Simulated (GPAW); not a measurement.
# Bands by layer and vacuum level of monolayer ZrHCl, part 2 of 2

Wanted: the bands by layer, the work function or ionisation potential, and valence spectra of monolayer ZrHCl.

GPAW 26.7.0; DFT, LDA, PAW datasets of GPAW, plane waves, scalar-relativistic.

So far: The structure; Bands by layer.

**2. Bands by layer (continued)**

States with weight above 0.08 nearest the zero at K of the zone, within the window kept, -8.0 to 2.4 eV (levels that the program groups as degenerate share a row):

| E (eV) | weight, total | weight, top | weight, middle |
| --- | --- | --- | --- |
| -6.84 | 1.00 | 0.49 | 0.03 |
| -6.79 | 1.00 | 0.49 | 0.01 |
| -6.74 | 2.00 | 0.70 | 0.61 |
| -6.14 | 2.00 | 0.90 | 0.21 |
| -5.23 | 2.00 | 0.60 | 0.81 |
| -1.89 | 1.00 | 0.16 | 0.68 |
| 0.22 | 1.00 | 0.40 | 0.20 |
| 0.67 | 1.00 | 0.38 | 0.24 |
| 2.16 | 2.00 | 0.73 | 0.54 |
| 2.31 | 1.00 | 0.34 | 0.32 |

States with weight above 0.08 nearest the zero at Γ of the zone, within the window kept, -8.0 to 2.4 eV (levels that the program groups as degenerate share a row):

| E (eV) | weight, total | weight, top | weight, middle |
| --- | --- | --- | --- |
| -7.37 | 1.00 | 0.39 | 0.21 |
| -5.50 | 1.00 | 0.36 | 0.27 |
| -4.62 | 2.00 | 0.98 | 0.04 |
| -4.60 | 2.00 | 0.98 | 0.03 |
| -4.04 | 1.00 | 0.29 | 0.42 |
| -0.89 | 1.00 | 0.36 | 0.28 |
| 0.11 | 2.00 | 0.62 | 0.76 |
| 0.49 | 2.00 | 0.72 | 0.56 |
| 2.15 | 2.00 | 0.66 | 0.67 |
| 2.30 | 1.00 | 0.32 | 0.36 |

States with weight above 0.08 nearest the zero at M of the zone, within the window kept, -8.0 to 2.4 eV (levels that the program groups as degenerate share a row):

| E (eV) | weight, total | weight, top | weight, middle |
| --- | --- | --- | --- |
| -6.48 | 1.00 | 0.39 | 0.22 |
| -6.44 | 1.00 | 0.36 | 0.28 |
| -5.36 | 1.00 | 0.23 | 0.54 |
| -5.21 | 1.00 | 0.32 | 0.37 |
| -5.20 | 1.00 | 0.49 | 0.03 |
| -5.16 | 1.00 | 0.49 | 0.02 |
| -1.74 | 1.00 | 0.26 | 0.49 |
| -0.94 | 1.00 | 0.38 | 0.24 |
| 1.03 | 1.00 | 0.19 | 0.61 |
| 2.29 | 1.00 | 0.37 | 0.27 |

The largest force component on a free atom is 0.019 eV/Å, so the atoms are at rest for these settings too.

**3. Core levels by total-energy differences**

System of this step: ZrHCl. The cell holds 24 atoms: 8 Cl, 8 Zr and 8 H. Its edges and angles: a = 6.718 Å, b = 6.718 Å, c = 21.514 Å, α = 90.0°, β = 90.0°, γ = 120.0°. It derives from ZrHCl. How the cell was made: sheets cut from a layered crystal; 1 sheet. Regions: L1, 4 atoms (4 Cl); L2, 4 atoms (4 Zr); L3, 4 atoms (4 H); mid, 4 atoms (4 H); rest, 8 atoms (4 Zr and 4 Cl). Vacuum lies along c.

Core levels are what XPS measures. Each chosen atom gets a core hole in a self-consistent pass of its own, in a cell repeated 2×2×1 to part the hole from its images.

Contents of run.py:

```python
import json
import numpy as np
from ase import Atoms
from ase.parallel import paropen
from gpaw import GPAW, PW, FermiDirac, Mixer, MixerDif, setup_paths

setup_paths.insert(0, '.')
atoms = Atoms(['Cl', 'Cl', 'Cl', 'Cl', 'Zr', 'Zr', 'Zr', 'Zr', 'H', 'H', 'H', 'H', 'H', 'H', 'H', 'H', 'Zr', 'Zr', 'Zr', 'Zr', 'Cl', 'Cl', 'Cl', 'Cl'],
              cell=[[6.718378, 0.0, 0.0], [-3.359188, 5.818286, 0.0], [0.0, 0.0, 21.514014]],
              scaled_positions=[[0.333333, 0.166667, 0.645851], [0.333333, 0.666667, 0.645851], [0.833333, 0.166667, 0.645851], [0.833333, 0.666667, 0.645851], [0.166667, 0.333333, 0.567129], [0.166667, 0.833333, 0.567129], [0.666667, 0.333333, 0.567129], [0.666667, 0.833333, 0.567129], [0.333333, 0.166667, 0.52627], [0.333333, 0.666667, 0.52627], [0.833333, 0.166667, 0.52627], [0.833333, 0.666667, 0.52627], [0.166667, 0.333333, 0.47373], [0.166667, 0.833333, 0.47373], [0.666667, 0.333333, 0.47373], [0.666667, 0.833333, 0.47373], [0.333333, 0.166667, 0.432871], [0.333333, 0.666667, 0.432871], [0.833333, 0.166667, 0.432871], [0.833333, 0.666667, 0.432871], [0.166667, 0.333333, 0.354149], [0.166667, 0.833333, 0.354149], [0.666667, 0.333333, 0.354149], [0.666667, 0.833333, 0.354149]],
              pbc=(True, True, True))
params = dict(mode=PW(500),
              xc='LDA',
              kpts={'size': (6, 6, 1), 'gamma': True},
              occupations=FermiDirac(0.05),
              nbands=-8,
              maxiter=200,
              txt='gs.txt',
              mixer=Mixer(0.05, 8, 80))
atoms.calc = calc = GPAW(**params)
atoms.get_potential_energy()
ef = calc.get_fermi_level()
nk, ns = len(calc.get_ibz_k_points()), calc.get_number_of_spins()
out = dict(free=atoms.get_potential_energy(force_consistent=True), ef=ef, nel=calc.get_number_of_electrons(), cell=atoms.cell[:], frac=atoms.get_scaled_positions(wrap=False),
           eig=[[calc.get_eigenvalues(k, s) for k in range(nk)] for s in range(ns)], forces=atoms.get_forces(apply_constraint=False))
out['v'] = calc.get_electrostatic_potential().mean(axis=(0, 1))
out['site_potential'] = calc.get_atomic_electrostatic_potentials()
e0 = out['free'] + calc.get_reference_energy()
out['levels'] = {}
for i in [0, 4]:
    hole = atoms.copy()
    hole.calc = GPAW(**{**params, 'charge': -1, 'txt': f'hole{i}.txt', 'setups': {**params.get('setups', {}), i: 'hole' + params.get('setups', {}).get(atoms[i].symbol, '')}})
    out['levels'][i] = hole.get_potential_energy(force_consistent=True) + hole.calc.get_reference_energy() - e0
    with paropen('out.json', 'w') as f:
        json.dump(out, f, default=lambda a: a.tolist())
```

Command:

```
$ gpaw-setup -f LDA Cl > setup.log
$ gpaw-setup -f LDA Zr > setup.log
$ gpaw-setup -f LDA H > setup.log
$ gpaw-setup -f LDA --core-hole=2p,1.0 --name=hole Cl > setup.log
$ gpaw-setup -f LDA --core-hole=3d,1.0 --name=hole Zr > setup.log
$ OMP_NUM_THREADS=1 mpirun -n 2 gpaw python run.py > run.log
```

Numbers of over 12 decimals in the logs are rounded to 6 here.

Output:

```text
__  _  _
 | _ |_)|_||  |
 |__||  | ||/\| - 26.7.0

units:  Angstrom and eV
cores:  2
OpenMP: True

Versions:

Paths:

Git-hashes:

OMP_NUM_THREADS: 1

Environment variables:
  GPAW_CPUPY:          False
  GPAW_DEBUG:          False
  GPAW_MPI_BACKEND:    cgpaw
  GPAW_MPI_OPTIONS:    None
  GPAW_NO_C_EXTENSION: False
  GPAW_NO_GPU_MPI:     False
  GPAW_TRACE:          False
  GPAW_USE_GPUS:       False

Input parameters:
  mode=PW(ecut=500.0),
  kpts=MonkhorstPack(size=(6, 6, 1), gamma=True),
  maxiter=200,
  mixer=Pulay(name='pulay', nmaxold=8, beta=0.05, weight=80, sigma=0.015, g_ss=None),
  nbands=-8,
  occupations=Occupations(name='fermi-dirac', width=0.05, fixmagmom=False),
  xc=XC(name='LDA')

Diagonalizing LCAO Hamiltonian
Converting LCAO to pw mode

             Cl      Cl

          Zr   Cl Zr   Cl

          H Zr    H Zr

            HZrH    HZrH

          Cl   Zr Cl   Zr

            Cl      Cl

Atoms  # Å, Bohr magnetons
|    | symbol |         x |        y |         z |    initial magnetic moments |
|----|--------|-----------|----------|-----------|-----------------------------|
|  0 |     Cl |  1.679591 | 0.969716 | 13.894847 | ( 0.0000,  0.0000,  0.0000) |
|  1 |     Cl | -0.000003 | 3.878859 | 13.894847 | ( 0.0000,  0.0000,  0.0000) |
|  2 |     Cl |  5.038780 | 0.969716 | 13.894847 | ( 0.0000,  0.0000,  0.0000) |
[...]
|  4 |     Zr |  0.000004 | 1.939427 | 12.201221 | ( 0.0000,  0.0000,  0.0000) |
|  5 |     Zr | -1.679590 | 4.848570 | 12.201221 | ( 0.0000,  0.0000,  0.0000) |
|  6 |     Zr |  3.359193 | 1.939427 | 12.201221 | ( 0.0000,  0.0000,  0.0000) |
[...]
|  8 |      H |  1.679591 | 0.969716 | 11.322180 | ( 0.0000,  0.0000,  0.0000) |
|  9 |      H | -0.000003 | 3.878859 | 11.322180 | ( 0.0000,  0.0000,  0.0000) |
| 10 |      H |  5.038780 | 0.969716 | 11.322180 | ( 0.0000,  0.0000,  0.0000) |
[...]
| 14 |      H |  3.359193 | 1.939427 | 10.191834 | ( 0.0000,  0.0000,  0.0000) |
| 15 |      H |  1.679599 | 4.848570 | 10.191834 | ( 0.0000,  0.0000,  0.0000) |
[...]
| 18 |     Zr |  5.038780 | 0.969716 |  9.312793 | ( 0.0000,  0.0000,  0.0000) |
| 19 |     Zr |  3.359186 | 3.878859 |  9.312793 | ( 0.0000,  0.0000,  0.0000) |
[...]
| 22 |     Cl |  3.359193 | 1.939427 |  7.619167 | ( 0.0000,  0.0000,  0.0000) |
| 23 |     Cl |  1.679599 | 4.848570 |  7.619167 | ( 0.0000,  0.0000,  0.0000) |

Unit cell  # Å
| periodic |         x |        y |         z |   lengths |     angles |
|----------|-----------|----------|-----------|-----------|------------|
|      yes |  6.718378 | 0.000000 |  0.000000 |  6.718378 |  90.000000 |
[...]
|    s |        |      20.858 |    0.476 |
    |    p |        |       0.000 |    0.476 |

    Using partial waves for H as LCAO basis

Reference energy: -882542.570431  # eV

eigensolver:
  PPCG
  Converge bands: occupied
  niter=2

density mixing:
  Pulay-Mixer
  Linear mixing parameters: 0.05
  Old densities: 8
  Fourier metric: weight=80, sigma=0.015

occupation numbers:
  Fermi-Dirac:
    width: 0.0500  # eV

poisson solver:
  ecut: 4000.0  # eV

xc functional:
  name: None

Initialization done in: 15.537 s

convergence criteria:
- Maximum [total energy] change in last 3 cyles: 0.0005 eV / valence electron
- Maximum integral of absolute [dens]ity change: 0.0001 electrons / valence electron
- Maximum integral of absolute [eigenst]ate change: 4e-08 eV^2 / valence electron
maximum number of iterations: 200

SCF iterations
|iter     |     time |      energy | eigst |  dens |
|---------|----------|-------------|-------|-------|
|iter:   1|       0s | -145.019363 | +0.68 |       |
|iter:   2|      45s | -143.687185 | -0.40 | -1.19 |
|iter:   3|      90s | -140.304077 | +0.24 | -1.23 |
|iter:   4|     136s | -140.120453 | -0.73 | -1.42 |
[...]
|iter:  12|     501s | -138.982496 | -1.49 | -2.09 |
|iter:  13|     547s | -138.980011 | -2.42 | -2.64 |
|iter:  14|     593s | -138.984360c| -2.39 | -2.99 |
|iter:  15|     639s | -138.981777c| -3.15 | -2.89 |
|iter:  16|     684s | -138.982481c| -3.22 | -3.18 |
[...]
|iter:  20|     868s | -138.981488c| -4.96 | -3.81 |
|iter:  21|     914s | -138.981467c| -4.79 | -3.83 |
|iter:  22|     960s | -138.981449c| -5.36 | -4.00c|
|iter:  23|    1005s | -138.981461c| -5.30 | -4.36c|
|iter:  24|    1051s | -138.981451c| -5.43 | -4.18c|
[...]
|iter:  28|    1234s | -138.981455c| -6.35 | -4.32c|
|iter:  29|    1279s | -138.981455c| -6.12 | -4.60c|
|iter:  30|    1325s | -138.981455c| -7.53c| -5.25c|

Converged in 30 steps
SCF loop duration: 1371.218 s (45.707 s/step)
Energy contributions relative to reference atoms: (reference = -882542.570431)

Energy contributions:
  Kinetic:          77.309130
  Coulomb:         -87.763272
  Zero:              2.667569
  External:          0.000000
  Xc:             -131.164492
  Entropy:          -0.060781
  Spinorbit:         0.000000
  ----------------------------
  Free energy:    -139.011846
  Extrapolated:   -138.981455

dipole moment: (0.000019, 0.000033, 0.000121)  # |e|*Ang

Fermi level: 1.109
Eigenvalues  # (at kpt = [0.000, 0.000, 0.000])
| band index |      eig [eV] | occ [0-2] |
|------------|---------------|-----------|
|          0 |       -48.343 |     2.000 |
|        ... |               |           |
|         71 |        -2.929 |     2.000 |
|         72 |        -0.631 |     2.000 |
[...]
|         86 |         3.257 |     0.000 |
|         87 |         3.257 |     0.000 |

No gap
No difference between direct/indirect transitions

Forces  # eV/Ang
|        x |        y |        z |
|----------|----------|----------|
|  0.00001 |  0.00005 | -0.00840 |  # Cl   0
|  0.00006 | -0.00004 | -0.00824 |  # Cl   1
|  0.00004 | -0.00002 | -0.00850 |  # Cl   2
[...]
| -0.00006 |  0.00004 |  0.00824 |  # Cl  22
| -0.00001 | -0.00005 |  0.00840 |  # Cl  23

Force computation time: 7.781  # s
```

Wall time 43 min (2 MPI ranks of Arm Neoverse V1, shared host).

The run was cut off at its time limit.

**4. What came out**

| Quantity | Value |
| --- | --- |
| work function | 4.03 eV |

In words: The Fermi level of monolayer ZrHCl lies 4.03 eV below the vacuum. The structure comes from a computed Materials Project entry, not from a measurement. The in-plane lattice is the parent's, not this functional's own. Small or evenly spaced maxima in the DOS and spectra can be ripples of the k-mesh.

[Logs are printed without paths, hosts, clocks, repeated set-up lines and the standing remarks that a program may print on its own settings, such as how far it seeks lower states.]

[Hosts, paths, dates, database ids (printed as entryN), source tags and the programs' standing remarks are cut or masked in the printed files.]

[Maps of the electrostatic potential energy from the unnamed code leave out the sawtooth potential of an applied field or a dipole correction, so their vacuum need not be flat; work functions include it.]
